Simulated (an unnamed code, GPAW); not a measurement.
**Optical spectrum of CuRhS2 (model structure), level by level**

How far do the settings move the optical read-outs of CuRhS2 (model structure)? The structure is a model built here, which may or may not match a known phase. It was built so: All O replaced by S in the R-3m structure of CuRhO2. The cell is first relaxed with the unnamed code.

Calculated with GPAW 26.7.0; DFT, PBE, plane-wave PAW (GPAW data sets), scalar-relativistic, RPA, optical limit.

### Step 1. The starting structure

Symmetry: R-3m, No. 166, trigonal system. The conventional cell has a = 3.607 Å, b = 3.607 Å, c = 20.133 Å, α = 90.00°, β = 90.00°, γ = 120.00°. Rh has 6 S at 2.36 Å nearest. Cu has 2 S at 2.23 Å nearest. Nearest to S lie 1 Cu at 2.23 Å and 3 Rh at 2.36 Å. All O replaced by S in the R-3m structure of CuRhO2. Farther neighbours and most contacts between anions are not listed.

### Step 2. Relaxation

Spectra hang on bond lengths, so the cell is first brought to its minimum.

This step: DFT, PBE, plane-wave PAW, default files, scalar-relativistic, relaxation (unnamed code).

The input, input.yaml:

```yaml
crystal:
  lattice:
    - [1.8033435975, 1.0411609115, 6.71097947]
    - [-1.8033435975, 1.0411609115, 6.71097947]
    - [0.0, -2.0823218229, 6.71097947]
  atoms:
    - { symbol: Rh, position: [0.5, 0.5, 0.5] }
    - { symbol: Cu, position: [0.0, 0.0, 0.0] }
    - { symbol: S, position: [0.889, 0.889, 0.889] }
    - { symbol: S, position: [0.111, 0.111, 0.111] }
kpoints:
  mp_grid: { grid: [7, 7, 7] }
scf:
  occupations: { method: fermi_dirac, width: 0.05 }
hamiltonian:
  xc: pbe
output:
  forces: true
  stress: true
relax:
  f_tol: 0.02
  max_steps: 50
  cell: {}
```

Command:

```bash
$ dft run input.yaml --threads 1 --pin off --max-ram 4096MiB --backend cpu --events-out ev --progress --plain --runs-dir out
```

Numbers of over 12 decimals in the logs are rounded to 6 here.

Log:

```text
[...]
cell:  # Å, volume = 74.0967 Å³
    - [1.793032, 1.035208, 6.653224]
    - [-1.793032, 1.035208, 6.653224]
    - [0, -2.070415, 6.653224]
  atoms:
    - { symbol: Rh, position: [0.5, 0.5, 0.500000] }
    - { symbol: Cu, position: [0, 0, 0] }
    - { symbol: S, position: [0.892308, 0.892308, 0.892308] }
    - { symbol: S, position: [0.107692, 0.107692, 0.107692] }
[key lines of the parts left out:]
SCF converged after 8 iterations
Free energy (F): -14833.615241 eV
Fermi energy:    9.616323 eV
P = ⅓ Tr σ = 0.0187 GPa (0.187 kbar)
```

Elapsed: 14 s, on 1 thread of AMD EPYC 9R14 (Zen 4), shared host; peak memory 0.48 GiB.

Relaxation path:

| step | energy less that of the first step (eV) | largest force component (eV/Å) | pressure (GPa) | volume (Å³) |
| --- | --- | --- | --- | --- |
| 1 | 0.0000 | 1.1539 | -0.70 | 75.60 |
| 2 | -0.0678 | 0.2735 | -1.16 | 74.60 |
| 3 | -0.0859 | 0.0087 | 0.04 | 73.97 |
| 4 | -0.0862 | 0.0008 | 0.02 | 74.10 |
| 5* | -0.0857 | 0.0006 | 0.02 | 74.10 |

Relaxation steps marked * repeat the geometry before them on a plane-wave basis chosen anew for their cell, so energy and pressure can jump there.

Forces are held to the 12 operations that the run works with; a distortion that breaks them can't arise in this run.

| conventional cell, symmetrised | before | after | change |
| --- | --- | --- | --- |
| a (Å) | 3.607 | 3.586 | -0.6 % |
| b (Å) | 3.607 | 3.586 | -0.6 % |
| c (Å) | 20.133 | 19.960 | -0.9 % |
| volume (Å³/atom) | 18.90 | 18.52 | -2.0 % |

The atoms that moved most (Å, as changes of fractional coordinates times the final cell):

| atom | dx | dy | dz | length |
| --- | --- | --- | --- | --- |
| S3 | 0.000 | 0.000 | 0.066 | 0.066 |
| S4 | 0.000 | 0.000 | -0.066 | 0.066 |

The relaxed structure:

```
Rh Cu S
1.0
     1.79303    1.03521    6.65322
    -1.79303    1.03521    6.65322
     0.00000   -2.07042    6.65322
Rh Cu S
1 1 2
Direct
  0.50000 0.50000 0.50000
  0.00000 0.00000 0.00000
  0.89231 0.89231 0.89231
  0.10769 0.10769 0.10769
```

The relaxation ends with a largest force component of 6.0e-4 eV/Å and a pressure of 0.02 GPa.

### Step 3. Ground state

The self-consistent density comes first; it also tells whether there is a gap, which decides the occupations and the need for a Drude term.

This step: DFT, PBE, plane-wave PAW (GPAW data sets), scalar-relativistic, ground state (GPAW 26.7.0).

The input, gs.py:

```python
from ase import Atoms
from ase.dft.bandgap import bandgap
from gpaw import GPAW, PW, FermiDirac

atoms = Atoms(['Rh', 'Cu', 'S', 'S'],
              cell=[[1.793032058092, 1.035207541405, 6.653223982100],
                    [-1.793032058092, 1.035207541405, 6.653223982100],
                    [0.000000000000, -2.070415082810, 6.653223982100]],
              scaled_positions=[[0.500000000000, 0.500000000000, 0.500000000000],
                                [1.000000000000, 1.000000000000, 1.000000000000],
                                [0.892307537000, 0.892307537000, 0.892307537000],
                                [0.107692463000, 0.107692463000, 0.107692463000]],
              pbc=[True, True, True])
atoms.calc = GPAW(mode=PW(450), xc='PBE', kpts={'size': (7, 7, 7), 'gamma': True},
                  occupations=FermiDirac(0.05), maxiter=150, txt='gs.txt')
print('energy (eV)', atoms.get_potential_energy())
print('Fermi level (eV)', atoms.calc.get_fermi_level())
print('valence electrons', atoms.calc.get_number_of_electrons())
print('gap (eV)', bandgap(atoms.calc, output=None)[0])
print('direct gap (eV)', bandgap(atoms.calc, direct=True, output=None)[0])
atoms.calc.write('gs.gpw')
```

Command:

```bash
$ OMP_NUM_THREADS=1 python gs.py
```

Log:

```text
__  _  _
 | _ |_)|_||  |
 |__||  | ||/\| - 26.7.0

Versions:
  Python: 3.12.14
  ASE:    3.29.0
  Numpy:  2.5.5
  Scipy:  1.18.1
  Libxc:  7.0.0

Input parameters:
  mode=PW(ecut=450.000000),
  kpts=MonkhorstPack(size=(7, 7, 7), gamma=True),
  maxiter=150,
  occupations=Occupations(name='fermi-dirac', width=0.05, fixmagmom=False),
  xc=XC(name='PBE')

Diagonalizing LCAO Hamiltonian
Converting LCAO to pw mode

       Cu
[...]
|         25 |        13.974 |     0.000 |
|         26 |        15.334 |     0.000 |

Gap: 0.709 eV
Transition (v -> c):
  (s=0, k=42, n=18, [0.43, 0.43, 0.29]) -> (s=0, k=41, n=19, [0.43, 0.43, 0.14])
Direct/indirect transitions are different
Direct gap: 1.004 eV
Transition at: (s=0, k=41, n=18, [0.43, 0.43, 0.14])

--- standard output ---
energy (eV) -20.461204
Fermi level (eV) 5.903628
valence electrons 38.0
gap (eV) 0.708967
direct gap (eV) 1.003571
[key lines of the parts left out:]
Converged in 11 steps
Free energy:     -20.461227
dipole moment: (-0.000000, -8.959654, -14.395803)  # |e|*Ang
```

This step gave:

| Quantity | Value |
| --- | --- |
| energy | -20.46 eV |
| Fermi energy | 5.904 eV |
| gap on the k-mesh | 0.7090 eV |
| direct gap on the mesh | 1.004 eV |
| electrons | 38 |

There is a gap, 0.71 eV on this mesh (points off the mesh can give less), so no carriers' term is needed.

### Step 4. Bands for the response

The response needs many more empty bands than the density does.

This step: DFT, PBE, plane-wave PAW (GPAW data sets), scalar-relativistic, bands at fixed density (GPAW 26.7.0).

The input, nscf.py:

```python
from ase.dft.bandgap import bandgap
from gpaw import GPAW, FermiDirac

calc = GPAW('gs.gpw').fixed_density(kpts={'size': (8, 8, 8), 'gamma': True}, nbands=61, convergence={'bands': 55},
                                    occupations=FermiDirac(0.001), txt='nscf.txt')
print('gap (eV)', bandgap(calc, output=None)[0])
print('direct gap (eV)', bandgap(calc, direct=True, output=None)[0])
print('top band over the Fermi level (eV)', min(calc.get_eigenvalues(kpt=k)[54] for k in range(len(calc.get_ibz_k_points()))) - calc.get_fermi_level())
calc.write('full.gpw', mode='all')
```

Command:

```bash
$ OMP_NUM_THREADS=1 python nscf.py
```

Log:

```text
Diagonalizing LCAO Hamiltonian
Converting LCAO to pw mode
convergence criteria:
- Maximum integral of absolute [eigenst]ate change: 4e-08 eV^2 / valence electron
maximum number of iterations: 150

SCF iterations
|iter     |      energy | eigst |  dens |
|iter:   1||             | +3.31 |       |
|iter:   2||             | +2.13 |       |
|iter:   3||             | +0.96 |       |
[...]
|iter:  31||             | -7.29 |       |
|iter:  32||             | -7.36 |       |
|iter:  33||             | -7.47c|       |
SCF steps: 33
  __  _  _
 | _ |_)|_||  |
 |__||  | ||/\| - 26.7.0

Versions:
  Python: 3.12.14
  ASE:    3.29.0
  Numpy:  2.5.5
  Scipy:  1.18.1
  Libxc:  7.0.0

Input parameters:
  mode=PW(ecut=450.000000),
  convergence={'bands': 55},
  gpts=array([35, 35, 35]),
  kpts=MonkhorstPack(size=(8, 8, 8), gamma=True),
  maxiter=150,
  nbands=61,
  occupations=Occupations(name='fermi-dirac', width=0.001, fixmagmom=False),
  parallel={},
  xc=XC(name='PBE')

--- standard output ---
gap (eV) 0.815499
direct gap (eV) 1.024496
top band over the Fermi level (eV) 28.608566
```

This step gave:

```
gap on the k-mesh      : 0.8155 eV
direct gap on the mesh : 1.024 eV
```

### Step 5. Dielectric function, RPA

Transitions between filled and empty bands, summed over the zone, give the optical response, so mesh, band count and broadening shape it.

The induced potential is part of this response.

This step: DFT, PBE, plane-wave PAW (GPAW data sets), scalar-relativistic, RPA, optical limit (GPAW 26.7.0).

The input, df.py:

```python
from gpaw.response.df import DielectricFunction

df = DielectricFunction('full.gpw', frequencies={'type': 'nonlinear', 'domega0': 0.03, 'omega2': 8},
                        ecut=50,
                        eta=0.1,
                        nbands=55,
                        txt='df.txt')
for direction in ['x', 'z']:
    df.get_dielectric_function(xc='RPA', direction=direction, filename=f'df_{direction}.csv')
```

Command:

```bash
$ OMP_NUM_THREADS=1 python df.py
```

Log:

```text
Using integrator: PointIntegrator
NonLinearFrequencyDescriptor(from 0.000 to 78.754 eV, 518 points)
Nonperiodic BCs:  [False False False]
Using integrator: PointIntegrator
NonLinearFrequencyDescriptor(from 0.000 to 78.754 eV, 518 points)
Nonperiodic BCs:  [False False False]

Calculating chi0 body with:
    Ground state adapter containing:
    Number of spins: 1
    Number of kpoints: 512
    Number of irreducible kpoints: 65
    Number of completely occupied states: 19
    Number of partially occupied states: 19

    Linear response parametrization:
    q_c: [0.0, 0.0, 0.0]
[...]
Calculating chi0 optical extensions with:
    Ground state adapter containing:
    Number of spins: 1
    Number of kpoints: 512
    Number of irreducible kpoints: 65
    Number of completely occupied states: 19
    Number of partially occupied states: 19

    Linear response parametrization:
    Number of frequency points: 518
    Planewave cutoff: 50.0
    Number of bands: 55
    Number of planewaves: 49
    Broadening (eta): 0.1
Integrating chi0 head and wings.

Symmetries of q_c:
    Direct symmetries (Uq -> q): 12
    Indirect symmetries (TUq -> q): 0
In total 12 allowed symmetries.

65 groups of equivalent kpoints. 87.3046875% reduction.

Integral kind: spectral function wings
```

Numbers from this step:

| Property | Result |
| --- | --- |
| electronic dielectric constant ε∞, mean over x, y and z (by symmetry where fewer were run) | 12.73 |

The Im ε has structure finer than the step of the table below, so its rows give means over 0.5 eV, whole bins alone (the curve runs from 0 to 15.0 eV). Peaks (eV: height): E ∥ x 2.28: 16.9; E ∥ z 1.49: 9.67, 3.51: 10.9, 5.08: 6.46, 7.04: 6.23.

Sum at mesh points, not converged in k; values under the direct gap are tails of Lorentzian lines. The Im ε by photon energy; means over each step:

| photon energy (eV) | E ∥ x | E ∥ z |
| --- | --- | --- |
| 0.5 | 0.275 | 0.440 |
| 1.0 | 1.80 | 4.38 |
| 1.5 | 6.64 | 8.73 |
| 2.0 | 13.5 | 7.98 |
| 2.5 | 14.2 | 7.18 |
| 3.0 | 11.2 | 8.18 |
| 3.5 | 9.00 | 9.90 |
| 4.0 | 7.26 | 8.79 |
| 4.5 | 7.75 | 6.59 |
| 5.0 | 6.70 | 5.74 |
| 5.5 | 4.22 | 4.70 |
| 6.0 | 2.86 | 4.31 |
| 6.5 | 2.86 | 4.38 |
| 7.0 | 3.16 | 5.49 |
| 7.5 | 3.62 | 4.84 |
| 8.0 | 3.07 | 3.98 |
| 8.5 | 3.36 | 4.11 |
| 9.0 | 3.27 | 3.50 |
| 9.5 | 2.55 | 3.52 |
| 10.0 | 2.39 | 2.94 |
| 10.5 | 2.26 | 2.74 |
| 11.0 | 2.55 | 2.40 |
| 11.5 | 2.72 | 2.24 |
| 12.0 | 2.64 | 1.42 |
| 12.5 | 2.31 | 1.11 |
| 13.0 | 1.84 | 0.851 |
| 13.5 | 1.78 | 0.849 |
| 14.0 | 1.63 | 0.914 |
| 14.5 | 1.35 | 0.922 |

### Step 6. Local-field cutoff, 100 eV

The size of the dielectric matrix is changed.

The input, df.py:

```python
from gpaw.response.df import DielectricFunction

df = DielectricFunction('full.gpw', frequencies={'type': 'nonlinear', 'domega0': 0.03, 'omega2': 8},
                        ecut=100,
                        eta=0.1,
                        nbands=55,
                        txt='df.txt')
for direction in ['z']:
    df.get_dielectric_function(xc='RPA', direction=direction, filename=f'df_{direction}.csv')
```

Command:

```bash
$ OMP_NUM_THREADS=1 python df.py
```

Log:

```text
Using integrator: PointIntegrator
NonLinearFrequencyDescriptor(from 0.000 to 78.754 eV, 518 points)
Nonperiodic BCs:  [False False False]
Using integrator: PointIntegrator
NonLinearFrequencyDescriptor(from 0.000 to 78.754 eV, 518 points)
Nonperiodic BCs:  [False False False]

Calculating chi0 body with:
    Ground state adapter containing:
    Number of spins: 1
    Number of kpoints: 512
    Number of irreducible kpoints: 65
    Number of completely occupied states: 19
    Number of partially occupied states: 19

    Linear response parametrization:
    q_c: [0.0, 0.0, 0.0]
[...]
Calculating chi0 optical extensions with:
    Ground state adapter containing:
    Number of spins: 1
    Number of kpoints: 512
    Number of irreducible kpoints: 65
    Number of completely occupied states: 19
    Number of partially occupied states: 19

    Linear response parametrization:
    Number of frequency points: 518
    Planewave cutoff: 100.0
    Number of bands: 55
    Number of planewaves: 149
    Broadening (eta): 0.1
Integrating chi0 head and wings.

Symmetries of q_c:
    Direct symmetries (Uq -> q): 12
    Indirect symmetries (TUq -> q): 0
In total 12 allowed symmetries.

65 groups of equivalent kpoints. 87.3046875% reduction.

Integral kind: spectral function wings
```

This step gave:

* electronic dielectric constant ε∞ along z: 12.33

The Im ε has structure finer than the step of the table below, so its rows give means over 0.5 eV, whole bins alone (the curve runs from 0 to 15.0 eV). Peaks (eV: height): base run 1.49: 9.67, 3.51: 10.9, 5.08: 6.46, 7.04: 6.23; local-field cutoff, 100 eV 1.49: 9.39, 3.51: 10.8, 5.08: 6.33, 7.04: 6.31.

The runs together. Table of Im ε by photon energy; means over each step:

| photon energy (eV) | base run | local-field cutoff, 100 eV |
| --- | --- | --- |
| 0.5 | 0.440 | 0.429 |
| 1.0 | 4.38 | 4.26 |
| 1.5 | 8.73 | 8.49 |
| 2.0 | 7.98 | 7.82 |
| 2.5 | 7.18 | 7.07 |
| 3.0 | 8.18 | 8.07 |
| 3.5 | 9.90 | 9.83 |
| 4.0 | 8.79 | 8.72 |
| 4.5 | 6.59 | 6.50 |
| 5.0 | 5.74 | 5.61 |
| 5.5 | 4.70 | 4.62 |
| 6.0 | 4.31 | 4.20 |
| 6.5 | 4.38 | 4.33 |
| 7.0 | 5.49 | 5.53 |
| 7.5 | 4.84 | 4.94 |
| 8.0 | 3.98 | 4.03 |
| 8.5 | 4.11 | 4.13 |
| 9.0 | 3.50 | 3.52 |
| 9.5 | 3.52 | 3.55 |
| 10.0 | 2.94 | 3.02 |
| 10.5 | 2.74 | 2.78 |
| 11.0 | 2.40 | 2.42 |
| 11.5 | 2.24 | 2.27 |
| 12.0 | 1.42 | 1.44 |
| 12.5 | 1.11 | 1.11 |
| 13.0 | 0.851 | 0.851 |
| 13.5 | 0.849 | 0.848 |
| 14.0 | 0.914 | 0.912 |
| 14.5 | 0.922 | 0.933 |

ε∞ along z goes from 12.5 to 12.3.

### Step 7. Fewer bands

Transitions reach only as high as the empty bands summed, and the bands left out also lower the static response.

The input, df.py:

```python
from gpaw.response.df import DielectricFunction

df = DielectricFunction('full.gpw', frequencies={'type': 'nonlinear', 'domega0': 0.03, 'omega2': 8},
                        ecut=50,
                        eta=0.1,
                        nbands=31,
                        txt='df.txt')
for direction in ['x']:
    df.get_dielectric_function(xc='RPA', direction=direction, filename=f'df_{direction}.csv')
```

Command:

```bash
$ OMP_NUM_THREADS=1 python df.py
```

Log:

```text
Using integrator: PointIntegrator
NonLinearFrequencyDescriptor(from 0.000 to 60.499 eV, 489 points)
Nonperiodic BCs:  [False False False]
Using integrator: PointIntegrator
NonLinearFrequencyDescriptor(from 0.000 to 60.499 eV, 489 points)
Nonperiodic BCs:  [False False False]

Calculating chi0 body with:
    Ground state adapter containing:
    Number of spins: 1
    Number of kpoints: 512
    Number of irreducible kpoints: 65
    Number of completely occupied states: 19
    Number of partially occupied states: 19

    Linear response parametrization:
    q_c: [0.0, 0.0, 0.0]
[...]
Calculating chi0 optical extensions with:
    Ground state adapter containing:
    Number of spins: 1
    Number of kpoints: 512
    Number of irreducible kpoints: 65
    Number of completely occupied states: 19
    Number of partially occupied states: 19

    Linear response parametrization:
    Number of frequency points: 489
    Planewave cutoff: 50.0
    Number of bands: 31
    Number of planewaves: 49
    Broadening (eta): 0.1
Integrating chi0 head and wings.

Symmetries of q_c:
    Direct symmetries (Uq -> q): 12
    Indirect symmetries (TUq -> q): 0
In total 12 allowed symmetries.

65 groups of equivalent kpoints. 87.3046875% reduction.

Integral kind: spectral function wings
```

Read-outs, printed or worked out from the files:

```
electronic dielectric constant ε∞ along x : 12.71
```

The runs together. The Im ε by photon energy; read off at these points:

| photon energy (eV) | base run | fewer bands |
| --- | --- | --- |
| 0.00 | 0 | 0 |
| 0.50 | 0.255 | 0.254 |
| 1.00 | 1.65 | 1.65 |
| 1.50 | 6.72 | 6.70 |
| 2.00 | 14.3 | 14.2 |
| 2.28 | 16.9 | 16.9 |
| 2.50 | 14.1 | 14.1 |
| 3.00 | 11.5 | 11.4 |
| 3.50 | 8.84 | 8.83 |
| 4.00 | 7.07 | 7.07 |
| 4.50 | 7.64 | 7.63 |
| 4.65 | 8.09 | 8.10 |
| 5.00 | 6.53 | 6.58 |
| 5.50 | 4.01 | 4.11 |
| 6.00 | 2.86 | 2.92 |
| 6.50 | 2.77 | 2.81 |
| 7.00 | 3.20 | 3.23 |
| 7.50 | 3.90 | 3.94 |
| 8.00 | 2.86 | 2.88 |
| 8.50 | 3.54 | 3.57 |
| 9.00 | 3.59 | 3.63 |
| 9.50 | 2.63 | 2.67 |
| 10.00 | 2.43 | 2.47 |
| 10.50 | 2.28 | 2.33 |
| 11.00 | 2.54 | 2.58 |
| 11.50 | 2.65 | - |
| 12.00 | 2.61 | - |
| 12.50 | 2.31 | - |
| 13.00 | 1.88 | - |
| 13.50 | 1.76 | - |
| 14.00 | 1.66 | - |
| 14.50 | 1.36 | - |

ε∞ along x goes from 12.8 to 12.7.

### Step 8. One more variant

In this try the input is made faulty on purpose, to show what that does.

This step: DFT, PBE, plane-wave PAW (GPAW data sets), scalar-relativistic, linear-response TDDFT with the alda2 kernel, optical limit (GPAW 26.7.0).

The input, df.py:

```python
from gpaw.response.df import DielectricFunction

df = DielectricFunction('full.gpw', frequencies={'type': 'nonlinear', 'domega0': 0.03, 'omega2': 8},
                        ecut=50,
                        eta=0.1,
                        nbands=55,
                        txt='df.txt')
for direction in ['x']:
    df.get_dielectric_function(xc='ALDA2', direction=direction, filename=f'df_{direction}.csv')
```

Command:

```bash
$ OMP_NUM_THREADS=1 python df.py
```

Log:

```text
Using integrator: PointIntegrator
NonLinearFrequencyDescriptor(from 0.000 to 78.754 eV, 518 points)
Nonperiodic BCs:  [False False False]
Using integrator: PointIntegrator
NonLinearFrequencyDescriptor(from 0.000 to 78.754 eV, 518 points)
Nonperiodic BCs:  [False False False]

Calculating chi0 body with:
    Ground state adapter containing:
    Number of spins: 1
    Number of kpoints: 512
    Number of irreducible kpoints: 65
    Number of completely occupied states: 19
    Number of partially occupied states: 19

    Linear response parametrization:
    q_c: [0.0, 0.0, 0.0]
    Number of frequency points: 518
    Planewave cutoff: 50.0
    Number of bands: 55
    Number of planewaves: 49
    Broadening (eta): 0.1

Integrating chi0 body.

Symmetries of q_c:
    Direct symmetries (Uq -> q): 12
    Indirect symmetries (TUq -> q): 0
In total 12 allowed symmetries.

65 groups of equivalent kpoints. 87.3046875% reduction.

Integral kind: spectral function

Calculating chi0 optical extensions with:
    Ground state adapter containing:
    Number of spins: 1
    Number of kpoints: 512
    Number of irreducible kpoints: 65
    Number of completely occupied states: 19
    Number of partially occupied states: 19

    Linear response parametrization:
    Number of frequency points: 518
    Planewave cutoff: 50.0
    Number of bands: 55
    Number of planewaves: 49
    Broadening (eta): 0.1
Integrating chi0 head and wings.

Symmetries of q_c:
    Direct symmetries (Uq -> q): 12
    Indirect symmetries (TUq -> q): 0
In total 12 allowed symmetries.

65 groups of equivalent kpoints. 87.3046875% reduction.

Integral kind: spectral function wings

--- standard output ---
[traceback left out]
AssertionError
```

The run ended with an error.

The fault put into the input: a kernel that the program lacks.

The cure is a kernel that the program knows, such as RPA or ALDA.

(Part 1 of 2 ends here.)

[Machine, clock and banner lines and Python warnings are left out of the logs.]

[Logs are printed without paths, hosts, clocks, repeated set-up lines and the standing remarks that a program may print on its own settings, such as how far it seeks lower states.]

[Hosts, paths, dates, database ids (printed as entryN), source tags and the programs' standing remarks are cut or masked in the printed files.]
